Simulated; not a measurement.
# GaP (F-43m): Sn_Ga, q = 0

One charge state (0) of a substitutional impurity in GaP (F-43m), run in a cell of 54 host atoms with 1 Ga taken out and 1 Sn put in.

Program: an electronic-structure code. Level of theory: plane-wave PAW DFT, r2SCAN and HSE06; relaxation and single points of a defect supercell. Results are calculated unless marked as measured.

Most raw output is cut from this account.

## (1) The starting structure

The cell holds 54 atoms: 26 Ga, 27 P and 1 Sn. Its edges and angles: a = 11.565 Å, b = 11.565 Å, c = 11.565 Å, α = 60.0°, β = 60.0°, γ = 60.0°. It derives from GaP (space group F-43m). Nearest the centre at fractional (0.667, 0.333, 0.667): Sn47 at 0.00 Å, P24 at 2.36 Å, P40 at 2.36 Å, P28 at 2.36 Å, P22 at 2.36 Å, Ga41 at 3.85 Å, Ga11 at 3.85 Å, Ga5 at 3.85 Å.

Structure file:

```xyz
54
Lattice="0.0000 8.1774 8.1774 8.1774 0.0000 8.1774 8.1774 8.1774 0.0000" Properties=species:S:1:pos:R:3 pbc="T T T"
Ga    0.0000    0.0000    0.0000
P     4.0887    4.0887    4.0887
Ga    2.7258    2.7258    0.0000
P     6.8145    6.8145    4.0887
Ga    5.4517    5.4517    0.0000
P     9.5404    9.5404    4.0887
Ga    2.7258    0.0000    2.7258
P     6.8145    4.0887    6.8145
Ga    5.4516    2.7258    2.7258
P     9.5403    6.8145    6.8145
Ga    8.1774    5.4517    2.7258
P    12.2662    9.5404    6.8145
Ga    5.4517    0.0000    5.4517
P     9.5404    4.0887    9.5404
Ga    8.1774    2.7258    5.4517
P    12.2662    6.8145    9.5404
Ga   10.9033    5.4517    5.4517
P    14.9920    9.5404    9.5404
Ga    0.0000    2.7258    2.7258
P     4.0887    6.8145    6.8145
Ga    2.7258    5.4516    2.7258
P     6.8145    9.5403    6.8145
Ga    5.4517    8.1774    2.7258
P     9.5404   12.2662    6.8145
Ga    2.7258    2.7258    5.4516
P     6.8145    6.8145    9.5403
Ga    5.4516    5.4516    5.4516
P     9.5403    9.5403    9.5403
Ga    8.1774    8.1774    5.4516
P    12.2662   12.2662    9.5403
Ga    5.4517    2.7258    8.1774
P     9.5404    6.8145   12.2662
Ga    8.1774    5.4516    8.1774
P    12.2662    9.5403   12.2662
Ga   10.9033    8.1774    8.1774
P    14.9920   12.2662   12.2662
Ga    0.0000    5.4517    5.4517
P     4.0887    9.5404    9.5404
Ga    2.7258    8.1774    5.4517
P     6.8145   12.2662    9.5404
Ga    5.4517   10.9033    5.4517
P     9.5404   14.9920    9.5404
Ga    2.7258    5.4517    8.1774
P     6.8145    9.5404   12.2662
Ga    5.4516    8.1774    8.1774
P     9.5403   12.2662   12.2662
Sn    8.1774   10.9033    8.1774
P    12.2662   14.9920   12.2662
Ga    5.4517    5.4517   10.9033
P     9.5404    9.5404   14.9920
Ga    8.1774    8.1774   10.9033
P    12.2662   12.2662   14.9920
Ga   10.9033   10.9033   10.9033
P    14.9920   14.9920   14.9920
```

The host's dielectric constants go in as inputs: 10.68 for the electrons alone, 12.72 with the ions, computed on the host (DFPT, PBEsol).

The cell's shortest repeat is 11.6 Å.

The total moment is held at 1 μB.

## (2) Geometry, r2SCAN

Each atom starts 0.05 Å or so off its site in a random direction: a symmetric start keeps its symmetry, and would miss off-centre moves and Jahn–Teller distortions. Forces are taken on a 2×2×2 shifted mesh. The electron count is odd, so at least one spin is unpaired; this run locks the moment at 1 μB.

q0_M1.relax/input.yaml

```yaml
crystal:
  lattice:
    - [0.0, 2.7258125, 2.7258125]
    - [2.7258125, 0.0, 2.7258125]
    - [2.7258125, 2.7258125, 0.0]
  atoms:
    - { symbol: Ga, position: [0.0, 0.0, 0.0] }
    - { symbol: P, position: [0.75, 0.75, 0.75] }
  supercell: [3, 3, 3]
  defects: [{ substitution: { at: 46, symbol: Sn } }]
basis:
  ecutwfc: 500
  xc_grid: 2
hamiltonian:
  xc: r2scan
  pseudopotentials: { kind: paw, paw: { folder: soft_1 } }
kpoints:
  mp_grid: { grid: [2, 2, 2], shift: [0.5, 0.5, 0.5] }
magnetization:
  spin_polarized: true
  initial_magnetization: 1
  spin_locking: { lock_magnetization: hard }
scf:
  occupations: { method: fixed }
  max_iter: 100
output:
  forces: true
  charged_corrections:
    epsilon: 10.68
    static_epsilon: 12.72
    defect_position: [0.666667, 0.333333, 0.666667]
relax:
  f_tol: 0.02
  max_steps: 60
  random_displacement: { amplitude: 0.05, seed: 2585 }
checkpoint:
  write: "../q0_M1.relax.run"
  compress: false
  write_wavefunctions: true
  write_every: 100000
```

Launch:

```bash
dft run input.yaml --threads 32 --pin off --max-ram 84787MiB --backend cuda --events-out ev --progress --plain --runs-dir out --max-vram 78GiB
```

It took 19 s on 1 × NVIDIA GB200 with 32 threads of Arm Neoverse V2, shared host; peak memory 5.1 GiB; 99 s of CPU time.

Step by step:

| step | energy less that of the first step (eV) | largest force component (eV/Å) |
| --- | --- | --- |
| 1 | 0.0000 | 2.1209 |
| 2 | -1.5535 | 0.4117 |
| 3 | -1.6875 | 0.0610 |
| 4 | -1.6804 | 0.1590 |
| 5 | -1.6896 | 0.0073 |

Relaxation step 4 was tried and not accepted.

The atoms that moved most (Å, from the sites as typed, ahead of the random displacement, the mean shift of all atoms taken out):

| atom | dx | dy | dz | length |
| --- | --- | --- | --- | --- |
| P24 | 0.085 | 0.085 | -0.109 | 0.162 |
| P28 | 0.085 | -0.107 | 0.085 | 0.160 |
| P40 | -0.107 | 0.084 | 0.084 | 0.160 |
| P22 | -0.059 | -0.058 | -0.060 | 0.102 |
| Sn47 | 0.030 | 0.030 | 0.028 | 0.051 |
| Ga37 | -0.019 | 0.032 | -0.034 | 0.050 |
| Ga25 | 0.031 | -0.019 | -0.033 | 0.049 |
| Ga35 | 0.031 | -0.033 | -0.017 | 0.049 |

The largest force component ends at 0.0073 eV/Å, within the tolerance of 0.02 eV/Å. The energy fell by 1.69 eV, counted from the randomly displaced start.

Neighbours of Sn47 at the end:

| atom | distance (Å) |
| --- | --- |
| P40 | 2.504 |
| P28 | 2.504 |
| P24 | 2.504 |
| P22 | 2.514 |
| Ga43 | 3.850 |
| Ga11 | 3.851 |
| Ga53 | 3.852 |
| Ga25 | 3.900 |
| Ga5 | 3.900 |
| Ga51 | 3.900 |
| Ga35 | 3.901 |
| Ga9 | 3.901 |
| Ga37 | 3.901 |
| Ga45 | 3.918 |
| Ga29 | 3.918 |
| Ga41 | 3.919 |

## (3) Single point

This run also reports how far each state near the gap is spread, and the spin density at the nuclei.

q0_M1.semi/input.yaml

```yaml
crystal:
  checkpoint: "../q0_M1.relax.run"
  host: checkpoint
basis:
  ecutwfc: 500
  xc_grid: 2
hamiltonian:
  xc: r2scan
  pseudopotentials: { kind: paw, paw: { folder: soft_1 } }
kpoints:
  mp_grid: { grid: [2, 2, 2], shift: [0.5, 0.5, 0.5] }
magnetization:
  spin_polarized: true
  initial_magnetization: 1
  spin_locking: { lock_magnetization: hard }
scf:
  occupations: { method: fixed }
  max_iter: 100
output:
  forces: true
  charged_corrections:
    epsilon: 10.68
    static_epsilon: 12.72
    defect_position: [0.666667, 0.333333, 0.666667]
  eigenvalues: true
  eigenstates: { localisation: true }
  efg: {}
checkpoint:
  read: "../q0_M1.relax.run"
  write: "../q0_M1.semi.run"
  compress: false
  write_wavefunctions: false
  write_every: 100000
```

Run time: 7.4 s. Hardware: 1 × NVIDIA GB200 with 32 threads; peak memory 3.3 GiB; 1.8 min of CPU time.

From eigenstates.tsv, first k-point; energies on the run's zero. The participation number counts the atoms that a state is spread over, of 54; bands count from 0.

| spin | band | energy (eV) | occupation | participation | largest share on | share |
| --- | --- | --- | --- | --- | --- | --- |
| down | 237 | 6.034 | 1.00 | 39.4 | P6 | 0.04 |
| down | 238 | 6.115 | 1.00 | 46.7 | P14 | 0.03 |
| down | 239 | 6.287 | 1.00 | 45.5 | P54 | 0.03 |
| down | 240 | 6.288 | 1.00 | 45.5 | P44 | 0.03 |
| down | 241 | 6.864 | 1.00 | 42.7 | P18 | 0.03 |
| down | 242 | 6.865 | 1.00 | 42.7 | P8 | 0.03 |
| down | 243 | 8.929 | 0.00 | 21.5 | Sn47 | 0.13 |
| down | 244 | 9.114 | 0.00 | 49.9 | Ga13 | 0.03 |
| down | 245 | 9.133 | 0.00 | 52.6 | Sn47 | 0.03 |
| down | 246 | 9.133 | 0.00 | 52.6 | Sn47 | 0.03 |
| down | 247 | 9.309 | 0.00 | 37.1 | Sn47 | 0.08 |
| up | 238 | 6.099 | 1.00 | 46.3 | P14 | 0.03 |
| up | 239 | 6.279 | 1.00 | 45.4 | P54 | 0.03 |
| up | 240 | 6.279 | 1.00 | 45.4 | P44 | 0.03 |
| up | 241 | 6.854 | 1.00 | 42.7 | P18 | 0.03 |
| up | 242 | 6.855 | 1.00 | 42.7 | P8 | 0.03 |
| up | 243 | 8.787 | 1.00 | 16.2 | Sn47 | 0.16 |
| up | 244 | 9.083 | 0.00 | 49.8 | Ga13 | 0.03 |
| up | 245 | 9.099 | 0.00 | 51.8 | Sn47 | 0.04 |
| up | 246 | 9.100 | 0.00 | 51.8 | Sn47 | 0.04 |
| up | 247 | 9.243 | 0.00 | 43.0 | Sn47 | 0.07 |
| up | 248 | 9.405 | 0.00 | 38.9 | Sn47 | 0.04 |

Under r2SCAN at the first k-point of a 2×2×2 shifted mesh, the highest filled state is spin up, spread over 16 of 54 atoms, and the lowest empty one, 0.14 eV above it, is spin down, spread over 22 of 54 atoms.

The largest moments in the atoms' spheres: Sn47 0.04, P24 0.03, P28 0.03, P40 0.03, P22 0.01, P32 0.01 μB.

Contact couplings A = (2/3) μ0 ge μB gN μN ρs / (2S h), for each element's most abundant magnetic isotope:

| atom | isotope | distance from the centre (Å) | contact spin density (e/Å³) | A (MHz) |
| --- | --- | --- | --- | --- |
| Sn47 | 119Sn | 0.05 | 13.5 | -3365.4 |
| P24 | 31P | 2.52 | 0.700 | 187.8 |
| P28 | 31P | 2.52 | 0.699 | 187.7 |
| P40 | 31P | 2.52 | 0.698 | 187.3 |
| P32 | 31P | 5.94 | 0.336 | 90.3 |
| P2 | 31P | 5.94 | 0.336 | 90.2 |
| P16 | 31P | 5.94 | 0.335 | 89.9 |
| Ga9 | 69Ga | 3.90 | 0.492 | 78.4 |
| Ga5 | 69Ga | 3.90 | 0.491 | 78.2 |
| Ga51 | 69Ga | 3.90 | 0.491 | 78.2 |

## (4) Levels and charges at this geometry, HSE06

Exact exchange opens the gap and lessens the self-interaction that spreads bound carriers; this run is a single point, since a relaxation would cost many times more. This run also reports how far each state near the gap is spread, and the spin density at the nuclei.

q0_M1.hybm/input.yaml, as its differences from q0_M1.semi/input.yaml of step 3:

```diff
@@ -4,6 +4,6 @@
 basis:
-  ecutwfc: 500
+  ecutwfc: 420
   xc_grid: 2
 hamiltonian:
-  xc: r2scan
+  xc: hse06
   pseudopotentials: { kind: paw, paw: { folder: soft_1 } }
@@ -28,4 +28,3 @@
 checkpoint:
-  read: "../q0_M1.relax.run"
-  write: "../q0_M1.semi.run"
+  write: "../q0_M1.hybm.run"
   compress: false
```

It took 47 s on 1 × NVIDIA GB200 with 32 threads; peak memory 5.2 GiB; 5.4 min of CPU time.

Under HSE06 at a 2×2×2 shifted mesh the largest force component on this structure is 0.08 eV/Å.

Under HSE06 at the first k-point of a 2×2×2 shifted mesh, the highest filled state is spin up, spread over 16 of 54 atoms, and the lowest empty one, 0.26 eV above it, is spin down, spread over 22 of 54 atoms.

The largest moments in the atoms' spheres: Sn47 0.04, P24 0.02, P28 0.02, P40 0.02, P22 0.01, Ga9 0.01 μB.

Isotropic hyperfine couplings from the contact spin densities (Fermi contact term with core polarisation, no dipolar part), the largest:

| atom | isotope | distance from the centre (Å) | contact spin density (e/Å³) | A (MHz) |
| --- | --- | --- | --- | --- |
| Sn47 | 119Sn | 0.05 | 13.5 | -3353.4 |
| P24 | 31P | 2.52 | 0.721 | 193.4 |
| P28 | 31P | 2.52 | 0.720 | 193.2 |
| P40 | 31P | 2.52 | 0.719 | 192.9 |
| P32 | 31P | 5.94 | 0.350 | 93.9 |

From the caveats of place-levels on the HSE06 run of this state at a 2×2×2 shifted mesh, each cut to its opening words:

- charge 0 (1 μB): flagged: stability check not made

## (5) Results

| Quantity | Value |
| --- | --- |
| charge | 0 |
| total moment | 1.00 μB, locked in the input |
| energy gained in the first finished relaxation of this state as set up | 1.69 eV, from the randomly displaced start |
| largest displacement from the ideal sites (r2SCAN) | 0.16 Å |
| neighbours of Sn47 (r2SCAN) | P 2.50, P 2.50, P 2.50, P 2.51, Ga 3.85, Ga 3.85, Ga 3.85, Ga 3.90, Ga 3.90, Ga 3.90, Ga 3.90, Ga 3.90, Ga 3.90 Å |
| move of Sn47 off its site | 0.05 Å |
| highest filled state at the first k-point (r2SCAN, 2×2×2 shifted mesh) | spin up, spread over 16 of 54 atoms |
| lowest empty state at the first k-point (r2SCAN, 2×2×2 shifted mesh) | 0.14 eV above it, spin down, spread over 22 of 54 atoms |
| largest moment in an atom's sphere (r2SCAN, 2×2×2 shifted mesh) | 0.04 μB on Sn47, 0.1 Å from the centre |
| largest contact hyperfine coupling (r2SCAN, 2×2×2 shifted mesh) | -3365 MHz (119Sn, Sn47) |
| highest filled state at the first k-point (HSE06, 2×2×2 shifted mesh) | spin up, spread over 16 of 54 atoms |
| lowest empty state at the first k-point (HSE06, 2×2×2 shifted mesh) | 0.26 eV above it, spin down, spread over 22 of 54 atoms |
| largest moment in an atom's sphere (HSE06, 2×2×2 shifted mesh) | 0.04 μB on Sn47, 0.1 Å from the centre |
| largest contact hyperfine coupling (HSE06, 2×2×2 shifted mesh) | -3353 MHz (119Sn, Sn47) |

What this shows: At charge 0 the cell relaxes by 1.69 eV from its start (a figure that depends in part on that start) in its first finished relaxation; after the last one (r2SCAN) atoms stand up to 0.16 Å from the ideal sites; at the first k-point (r2SCAN, 2×2×2 shifted mesh) the highest filled state is spread over 16 of 54 atoms and the lowest empty one lies 0.14 eV above it. place-levels (HSE06) holds charge 0 at 1 μB, and puts (+1/0) at 2.16 eV and (0/−1) at 2.38 eV (with band filling) above the valence top, with a gap of 2.29 eV. The energy fell by 1.690 eV from the randomly displaced start; against the sites as typed, P24 ends farthest off, by 0.16 Å, once the mean shift is taken out. Keep in mind (r2SCAN results): r2SCAN makes the gap too small and tends to spread out bound carriers; spin–orbit coupling, which can matter with heavy atoms, is left out.

[Logs are printed without paths, hosts, clocks, repeated set-up lines and the standing remarks that a program may print on its own settings, such as how far it seeks lower states.]

[Hosts, paths, dates, database ids (printed as entryN), source tags and the programs' standing remarks are cut or masked in the printed files.]

[A defect's name tells the site on which it was built; relaxed atoms can leave that site.]

[For some hosts the program warned that the k-mesh of the response run may be too coarse for force constants and the static dielectric constant; such warnings are not shown here.]
